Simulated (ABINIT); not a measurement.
Two runs on Al2O3 (Corundum).

Symmetry: R-3c, No. 167, trigonal system. The conventional cell has a = 4.760 Å, b = 4.760 Å, c = 12.996 Å, α = 90.00°, β = 90.00°, γ = 120.00°. Nearest to Al lie 6 O at 1.85 to 1.97 Å. O has 4 Al at 1.85 to 1.97 Å nearest. Farther neighbours and most contacts between anions are not listed.

```xyz
10
Lattice="2.3802 1.3742 4.3319 -2.3802 1.3742 4.3319 0.0000 -2.7485 4.3319" Properties=species:S:1:pos:R:3 pbc="T T T"
Al    0.0000    0.0000    4.5765
Al    0.0000    0.0000    1.9213
Al    0.0000    0.0000    8.4191
Al    0.0000    0.0000   11.0743
O    -0.9203    1.3742    7.5808
O    -0.7300   -1.4841    7.5808
O     1.6503    0.1099    7.5808
O     0.9203   -1.3742    5.4148
O     0.7300    1.4841    5.4148
O    -1.6503   -0.1099    5.4148
```

The cell and positions come from the Crystallography Open Database and are kept as given unless a step says otherwise.

The first (ABINIT, G0W0 on PBE, norm-conserving files, 4×4×4 mesh, 72 bands, screening to 50.3 eV, Godby-Needs plasmon pole) moved the gap on the mesh from 6.27 eV to 8.44 eV.

What gap does the second give (ABINIT, G0W0 on PBE, norm-conserving files, 4×4×4 mesh, 414 bands, screening to 201.4 eV, Godby-Needs plasmon pole)?

8.60 eV, that is +0.17 eV from the first. More bands and a higher cutoff deepen the correlation part, unequally for the two edges.

Wall times in the study that this comes from, which may hold more runs than are used here (ABINIT, PBE, Al2O3, 10 atoms, cutoff 36 Ha), all on 4 MPI ranks of Arm Neoverse V1, shared host:

| run | k-mesh | bands | screening cutoff | frequencies | wall time |
| --- | --- | --- | --- | --- | --- |
| SCF | 6×6×6 | – | – | – | 85 s |
| states at fixed density | 4×4×4 | 454 | – | – | 15 min |
| screening | 4×4×4 | 72 | 1.9 Ha | plasmon pole | 1.9 min |
| G0W0 self-energy | 4×4×4 | 72 | 1.9 Ha | plasmon pole | 12 s |
| screening | 4×4×4 | 414 | 7.4 Ha | plasmon pole | 34 min |
| G0W0 self-energy | 4×4×4 | 414 | 7.4 Ha | plasmon pole | 8.5 min |

Each time is that of one step. Some steps read the files of earlier runs, which need not all be listed here.

[Paths, hosts, dates, memory and timing lines, banners, echoed tables and standing remarks are left out of the program output.]

[Logs are printed without paths, hosts, clocks, repeated set-up lines and the standing remarks that a program may print on its own settings, such as how far it seeks lower states.]

[Runs of the session that timed out or met a known fault of the program may be left out.]

[Hosts, paths, dates, database ids (printed as entryN), source tags and the programs' standing remarks are cut or masked in the printed files.]

[G0W0 gaps are taken among the corrected bands and points alone; a level outside them can change the order at an edge.]

[Where the unnamed code stands beside ABINIT at settings called matched, ABINIT's density can come from a denser mesh and the files from another edition; pairs whose starting gaps differed by over 0.03 eV were left out, so agreement reads better than it is.]
